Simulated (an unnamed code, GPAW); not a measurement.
## NaCoCl3 (model structure): optical spectrum from first principles

Aim: the dielectric function of NaCoCl3 (model structure), and the optical constants that follow from it. The cell was made here by substitution or stacking, whether or not such a phase is known. It was built so: All F replaced by Cl and K replaced by Na in the Pm-3m structure of KCoF3. The cell is first relaxed with the unnamed code.

Main program and level: GPAW 26.7.0; DFT, RPBE, plane-wave PAW (GPAW data sets), scalar-relativistic, RPA, optical limit.

Report form: the programs' logs are mostly left out.

## Step 1: Set-up

The structure is cubic, space group Pm-3m (No. 221). Conventional cell: a = 4.789 Å, b = 4.789 Å, c = 4.789 Å, α = 90.00°, β = 90.00°, γ = 90.00°. Nearest to Co lie 6 Cl at 2.39 Å. Nearest to Cl lie 2 Co at 2.39 Å and 4 Na at 3.39 Å. Nearest to Na lie 12 Cl at 3.39 Å. All F replaced by Cl and K replaced by Na in the Pm-3m structure of KCoF3. Farther neighbours and most contacts between anions are not listed.

Structure file:

```cif
data_structure
_symmetry_space_group_name_H-M 'Pm-3m'
_symmetry_Int_Tables_number 221
_cell_length_a 4.7891
_cell_length_b 4.7891
_cell_length_c 4.7891
_cell_angle_alpha 90.000
_cell_angle_beta 90.000
_cell_angle_gamma 90.000
_cell_volume 109.84
loop_
_atom_site_label
_atom_site_type_symbol
_atom_site_symmetry_multiplicity
_atom_site_Wyckoff_symbol
_atom_site_fract_x
_atom_site_fract_y
_atom_site_fract_z
_atom_site_occupancy
Co1 Co 1 b 0.50000 0.50000 0.50000 1
Cl1 Cl 3 c 0.50000 0.50000 0.00000 1
Na1 Na 1 a 0.00000 0.00000 0.00000 1
```

## Step 2: Relaxation

The structure was built or cut out here, so it is relaxed before any spectrum is computed.

This step: DFT, RPBE, plane-wave PAW, default files, scalar-relativistic, relaxation (unnamed code).

input.yaml reads:

```yaml
crystal:
  lattice:
    - [4.7891244, 0.0, 0.0]
    - [0.0, 4.7891244, 0.0]
    - [0.0, 0.0, 4.7891244]
  atoms:
    - { symbol: Co, position: [0.5, 0.5, 0.5], spin: 2.0 }
    - { symbol: Cl, position: [0.5, 0.5, 0.0] }
    - { symbol: Cl, position: [0.5, 0.0, 0.5] }
    - { symbol: Cl, position: [0.0, 0.5, 0.5] }
    - { symbol: Na, position: [0.0, 0.0, 0.0] }
magnetization:
  spin_polarized: true
kpoints:
  mp_grid: { grid: [5, 5, 5] }
scf:
  occupations: { method: fermi_dirac, width: 0.05 }
hamiltonian:
  xc: rpbe
output:
  forces: true
  stress: true
relax:
  f_tol: 0.02
  max_steps: 50
  cell: {}
```

On the command line:

```
$ dft run input.yaml --threads 1 --pin off --max-ram 4096MiB --backend cpu --events-out ev --progress --plain --runs-dir out
```

Wall time 42 s (1 thread of Arm Neoverse V2, shared host); peak memory 0.4 GiB.

Relaxation path:

```
step  energy less that of the first step (eV)  largest force component (eV/Å)  pressure (GPa)  volume (Å³)
   1                                   0.0000                          0.0000            1.81       109.84
   2                                  -0.0210                          0.0000            0.90       112.41
   3                                  -0.0293                          0.0000            0.28       115.05
   4                                  -0.0364                          0.0000            0.79       116.71
   5                                  -0.0437                          0.0000           -0.11       120.27
   6                                  -0.0439                          0.0000            0.01       119.83
  7*                                  -0.0459                          0.0000            0.03       119.83
```

Relaxation steps marked * repeat the geometry before them on a plane-wave basis chosen anew for their cell, so energy and pressure can jump there.

Forces are held to the 48 operations that the run works with; a distortion that breaks them can't arise in this run.

```
conventional cell, symmetrised  before  after  change
                         a (Å)   4.789  4.930  +2.9 %
                         b (Å)   4.789  4.930  +2.9 %
                         c (Å)   4.789  4.930  +2.9 %
              volume (Å³/atom)   21.97  23.97  +9.1 %
```

Final coordinates:

```xyz
5
Lattice="4.9301 0.0000 0.0000 0.0000 4.9301 0.0000 0.0000 0.0000 4.9301" Properties=species:S:1:pos:R:3 pbc="T T T"
Co    2.4650    2.4650    2.4650
Cl    2.4650    2.4650    0.0000
Cl    2.4650    0.0000    2.4650
Cl    0.0000    2.4650    2.4650
Na    0.0000    0.0000    0.0000
```

The relaxation ends with a pressure of 0.03 GPa.

## Step 3: Ground state

First the ground state: is it a metal or has it a gap?

This step: DFT, RPBE, plane-wave PAW (GPAW data sets), scalar-relativistic, ground state (GPAW 26.7.0).

gs.py reads:

```python
from ase import Atoms
from ase.dft.bandgap import bandgap
from gpaw import GPAW, PW, FermiDirac

atoms = Atoms(['Co', 'Cl', 'Cl', 'Cl', 'Na'],
              cell=[[4.93005687, 0.00000000, 0.00000000],
                    [0.00000000, 4.93005687, 0.00000000],
                    [0.00000000, 0.00000000, 4.93005687]],
              scaled_positions=[[0.50000000, 0.50000000, 0.50000000],
                                [0.50000000, 0.50000000, 1.00000000],
                                [0.50000000, 1.00000000, 0.50000000],
                                [0.00000000, 0.50000000, 0.50000000],
                                [1.00000000, 1.00000000, 1.00000000]],
              pbc=[True, True, True])
atoms.set_initial_magnetic_moments([2.0, 0.0, 0.0, 0.0, 0.0])
atoms.calc = GPAW(mode=PW(500), xc='RPBE', kpts={'size': (5, 5, 5), 'gamma': True},
                  occupations=FermiDirac(0.05), maxiter=150, txt='gs.txt')
print('energy (eV)', atoms.get_potential_energy())
print('Fermi level (eV)', atoms.calc.get_fermi_level())
print('valence electrons', atoms.calc.get_number_of_electrons())
print('gap (eV)', bandgap(atoms.calc, output=None)[0])
print('direct gap (eV)', bandgap(atoms.calc, direct=True, output=None)[0])
print('moments', atoms.get_magnetic_moments().round(3).tolist())
atoms.calc.write('gs.gpw')
```

On the command line:

```
$ OMP_NUM_THREADS=1 python gs.py
```

Numbers from this step:

| Quantity | Value |
| --- | --- |
| energy | -18.18 eV |
| Fermi energy | 2.014 eV |
| electrons | 37 |
| site moments | 2.484, 0.062, 0.062, 0.062, 0 μB |

There are states at the Fermi level within the smearing, so the occupations stay smeared and the carriers get a Drude term.

## Step 4: Bands for the response

At the fixed density, many empty bands are solved on the mesh of the response, since the spectrum sums over them.

This step: DFT, RPBE, plane-wave PAW (GPAW data sets), scalar-relativistic, bands at fixed density (GPAW 26.7.0).

nscf.py reads:

```python
from ase.dft.bandgap import bandgap
from gpaw import GPAW, FermiDirac

calc = GPAW('gs.gpw').fixed_density(kpts={'size': (8, 8, 8), 'gamma': True}, nbands=65, convergence={'bands': 59},
                                    occupations=FermiDirac(0.05), txt='nscf.txt')
print('gap (eV)', bandgap(calc, output=None)[0])
print('direct gap (eV)', bandgap(calc, direct=True, output=None)[0])
print('top band over the Fermi level (eV)', min(calc.get_eigenvalues(kpt=k)[58] for k in range(len(calc.get_ibz_k_points()))) - calc.get_fermi_level())
calc.write('full.gpw', mode='all')
```

On the command line:

```
$ OMP_NUM_THREADS=1 python nscf.py
```

## Step 5: Dielectric function, RPA

Transitions between filled and empty bands, summed over the zone, give the optical response, so mesh, band count and broadening shape it.

The induced potential is part of this response.

This step: DFT, RPBE, plane-wave PAW (GPAW data sets), scalar-relativistic, RPA, optical limit (GPAW 26.7.0).

df.py reads:

```python
from gpaw.response.df import DielectricFunction

df = DielectricFunction('full.gpw', frequencies={'type': 'nonlinear', 'domega0': 0.03, 'omega2': 8},
                        ecut=30,
                        eta=0.05,
                        nbands=59,
                        rate=0.05,
                        txt='df.txt')
for direction in ['x']:
    df.get_dielectric_function(xc='RPA', direction=direction, filename=f'df_{direction}.csv')
```

On the command line:

```
$ OMP_NUM_THREADS=1 python df.py
```

Some rows of df_x.csv (energy; Re and Im without local fields; Re and Im with them):

```text
0.000000, 765.183248, 0.000000, 764.741080, 0.000000
0.555532, -2.464613, 1.279060, -2.923754, 1.277059
1.143969, 2.554392, 0.516517, 2.091645, 0.495641
1.768324, 2.742842, 0.431123, 2.274019, 0.412901
2.431988, 3.896166, 1.174611, 3.363939, 1.041575
3.138794, 2.739544, 0.873671, 2.292517, 0.887156
3.893091, 3.730734, 0.338045, 3.177382, 0.302508
4.699832, 2.997898, 2.074262, 2.582239, 2.020928
5.564682, 3.542397, 1.716194, 2.928290, 1.648178
6.494155, 2.760856, 1.946782, 2.018007, 1.713976
7.495775, 3.691119, 2.118846, 2.702499, 1.708065
8.578281, 2.239341, 3.360157, 1.802188, 2.386898
9.751884, 2.116930, 3.782466, 1.590095, 2.328385
11.028587, 0.568122, 2.422017, 0.588483, 1.597389
12.422601, -0.288160, 2.397656, 0.415311, 1.792048
13.950874, 0.296165, 1.909927, 0.466521, 0.984414
15.633783, -0.622500, 1.045250, 0.485525, 1.258461
17.496047, -0.193946, 0.659239, 0.425943, 0.912672
19.567954, 0.156083, 0.461109, 0.526797, 0.519497
21.887015, 0.254414, 0.320841, 0.630480, 0.444214
```

The Im ε, E ∥ x has structure finer than the step of the table below, so its rows give means over 0.5 eV, whole bins alone (the curve runs from 0.305 to 22.9 eV). Peaks (eV: height): 4.52: 2.73, 5.03: 2.39, 5.61: 1.81, 5.87: 2.46, 8.52: 2.62, 10.31: 2.76, 11.63: 2.01.

Sum at mesh points, not converged in k. Table of Im ε, E ∥ x by photon energy; means over each step:

```
photon energy (eV)  Im ε, E ∥ x
               1.0        0.680
               1.5         1.02
               2.0        0.403
               2.5         1.03
               3.0        0.970
               3.5        0.414
               4.0        0.329
               4.5         1.92
               5.0         1.83
               5.5         1.65
               6.0         2.06
               6.5         1.83
               7.0         1.42
               7.5         1.57
               8.0         1.93
               8.5         2.41
               9.0         2.17
               9.5         2.40
              10.0         2.40
              10.5         2.58
              11.0         1.94
              11.5         1.84
              12.0         1.86
              12.5         1.65
              13.0         1.37
              13.5         1.20
              14.0         1.01
              14.5         1.08
              15.0         1.14
              15.5         1.17
              16.0         1.02
              16.5        0.779
              17.0        0.888
              17.5        0.859
              18.0        0.726
              18.5        0.627
              19.0        0.591
              19.5        0.543
              20.0        0.547
              20.5        0.526
              21.0        0.449
              21.5        0.500
              22.0        0.455
              22.5        0.442
```

Values under 1 per cm are given as 1; sum at mesh points, not converged in k. The absorption coefficient, E ∥ x by photon energy:

photon energy (eV), log10 absorption coefficient, E ∥ x (1/cm) and a bar from the least value:
```
        1        4.4 #
        2        4.4 
        3        4.9 ##########
        4        4.4 #
        5        5.5 ####################
        6        5.6 #######################
        7        5.5 ####################
        8        5.6 #######################
        9        5.8 ##########################
       10        5.9 ############################
       11        5.9 #############################
       12        6.0 ##############################
       13        6.0 ##############################
       14        5.9 ############################
       15        6.0 #############################
       16        6.0 ##############################
       17        5.9 #############################
       18        5.9 ############################
       19        5.9 ###########################
       20        5.8 ###########################
       21        5.7 #########################
       22        5.8 ##########################
```

The Im ε, E ∥ x has structure finer than the step of the table below, so its rows give means over 1 eV, whole bins alone (the curve runs from 0.305 to 22.9 eV). Peaks (eV: height): without local fields 4.5: 3.10, 5.0: 2.54, 5.9: 2.55, 8.5: 3.80, 10.2: 4.50, 11.6: 3.23, 14.3: 2.38; with local fields 4.5: 2.73, 5.0: 2.39, 5.6: 1.81, 5.9: 2.46, 8.5: 2.62, 10.3: 2.76, 11.6: 2.01.

Sum at mesh points, not converged in k. Im ε, E ∥ x against photon energy; means over each step:

```
photon energy (eV)  without local fields  with local fields
                 1                 0.910              0.889
                 2                 0.726              0.671
                 3                 0.905              0.861
                 4                 0.755              0.652
                 5                  2.02               1.91
                 6                  2.06               1.93
                 7                  1.75               1.48
                 8                  2.86               2.02
                 9                  3.32               2.29
                10                  3.94               2.45
                11                  3.07               2.03
                12                  2.74               1.84
                13                  1.92               1.37
                14                  2.06               1.08
                15                  1.70               1.13
                16                 0.898               1.02
                17                 0.821              0.859
                18                 0.584              0.734
                19                 0.487              0.586
                20                 0.426              0.539
                21                 0.377              0.476
                22                 0.315              0.463
```

The loss function −Im 1/ε at q → 0, E ∥ x has structure finer than the step of the table below, so its rows give means over 0.5 eV, whole bins alone (the curve runs from 0.305 to 22.9 eV). Peaks (eV: height): 0.72: 1.21, 1.59: 0.232, 13.17: 0.844, 13.86: 0.852, 16.23: 1.03, 18.62: 1.09.

Sum at mesh points, not converged in k. Table of loss function −Im 1/ε at q → 0, E ∥ x by energy loss; means over each step:

energy loss (eV), loss function −Im 1/ε at q → 0, E ∥ x and a bar:
```
      1.0       0.35 #########
      1.5       0.16 ####
      2.0       0.05 #
      2.5       0.10 ##
      3.0       0.13 ###
      3.5       0.05 #
      4.0       0.03 
      4.5       0.11 ###
      5.0       0.15 ####
      5.5       0.17 ####
      6.0       0.19 #####
      6.5       0.24 ######
      7.0       0.20 #####
      7.5       0.18 ####
      8.0       0.19 #####
      8.5       0.23 ######
      9.0       0.26 #######
      9.5       0.28 #######
     10.0       0.30 ########
     10.5       0.34 #########
     11.0       0.47 #############
     11.5       0.45 ############
     12.0       0.48 #############
     12.5       0.57 ################
     13.0       0.71 ####################
     13.5       0.71 ####################
     14.0       0.78 ######################
     14.5       0.65 ##################
     15.0       0.69 ###################
     15.5       0.68 ###################
     16.0       0.90 #########################
     16.5       0.93 ##########################
     17.0       0.82 #######################
     17.5       0.93 ##########################
     18.0       1.02 #############################
     18.5       1.06 ##############################
     19.0       0.96 ###########################
     19.5       0.94 ###########################
     20.0       0.84 ########################
     20.5       0.88 #########################
     21.0       0.78 ######################
     21.5       0.74 #####################
     22.0       0.73 ####################
     22.5       0.66 ##################
```

Sum at mesh points, not converged in k. Reflectivity at normal incidence, E ∥ x against photon energy; read off at these points:

```
photon energy (eV)  reflectivity at normal incidence, E ∥ x (%)
              0.50                                         75.8
              1.00                                         2.53
              1.50                                         7.82
              2.00                                         6.20
              2.50                                         10.8
              3.00                                         6.44
              3.50                                         7.15
              4.00                                         9.11
              4.50                                         16.1
              5.00                                         13.6
              5.50                                         9.12
              6.00                                         11.5
              6.50                                         8.89
              7.00                                         7.02
              7.50                                         9.96
              8.00                                         10.1
              8.50                                         13.7
              9.00                                         11.3
              9.50                                         13.6
             10.00                                         13.0
             10.50                                         16.4
             10.88                                         18.2
             11.00                                         13.4
             11.50                                         11.6
             12.00                                         13.5
             12.50                                         14.4
             13.00                                         14.6
             13.50                                         8.87
             14.00                                         7.87
             14.50                                         6.99
             15.00                                         8.24
             15.50                                         8.31
             16.00                                         10.9
             16.50                                         6.78
             17.00                                         7.14
             17.50                                         8.51
             18.00                                         6.95
             18.50                                         6.57
             19.00                                         5.19
             19.50                                         4.64
             20.00                                         3.73
             20.50                                         4.04
             21.00                                         3.00
             21.50                                         3.02
             22.00                                         2.56
             22.50                                         2.24
```

At chosen wavelengths:

```
wavelength (nm)     n      k  R (%)     1/α
           1064  1.50  0.165    4.4  514 nm
            800  1.50  0.446    7.0  143 nm
            633  1.63  0.121    6.0  417 nm
            532  1.81  0.213    8.9  199 nm
            450  1.75  0.313    8.7  114 nm
            405  1.63  0.299    7.0  108 nm
            193  1.54  0.625   10.0   25 nm
```

A polished face would reflect 8 % of daylight and look faintly green, dark (CIE x = 0.291, y = 0.345 under D65).

## Step 6: Results

At this level (RPBE, RPA) NaCoCl3 is a metal. The mesh is too coarse to trust the carriers' weight, the reflectivity or the colour to better than tens of per cent. The cell grew by 9.1 % in volume. A polished face would reflect 8 % of daylight and look faintly green, dark (CIE x = 0.291, y = 0.345 under D65). The carriers' damping of 0.05 eV is typed, not computed; it shapes the response at the lowest energies. The magnetic state comes from one start and need not be the lowest. The curves end at 23 eV, about where the summed bands run out. In this version of GPAW the matrix elements of the optical limit are incomplete, which can lower ε − 1 by up to a tenth where first-row anions or d states rule, and shift it by more in d metals. GPAW's carrier term has the form −ωp²/(ω + i·rate)², which damps like twice the rate and fails at low energy, so the curves leave the lowest energies out. The sum runs over mesh points 0.16 Å⁻¹ apart with no interpolation, so peaks are partly noise of the mesh, and the Drude plasma energy, a sum over the Fermi surface, isn't converged.

[Machine, clock and banner lines and Python warnings are left out of the logs.]

[Logs are printed without paths, hosts, clocks, repeated set-up lines and the standing remarks that a program may print on its own settings, such as how far it seeks lower states.]

[Hosts, paths, dates, database ids (printed as entryN), source tags and the programs' standing remarks are cut or masked in the printed files.]
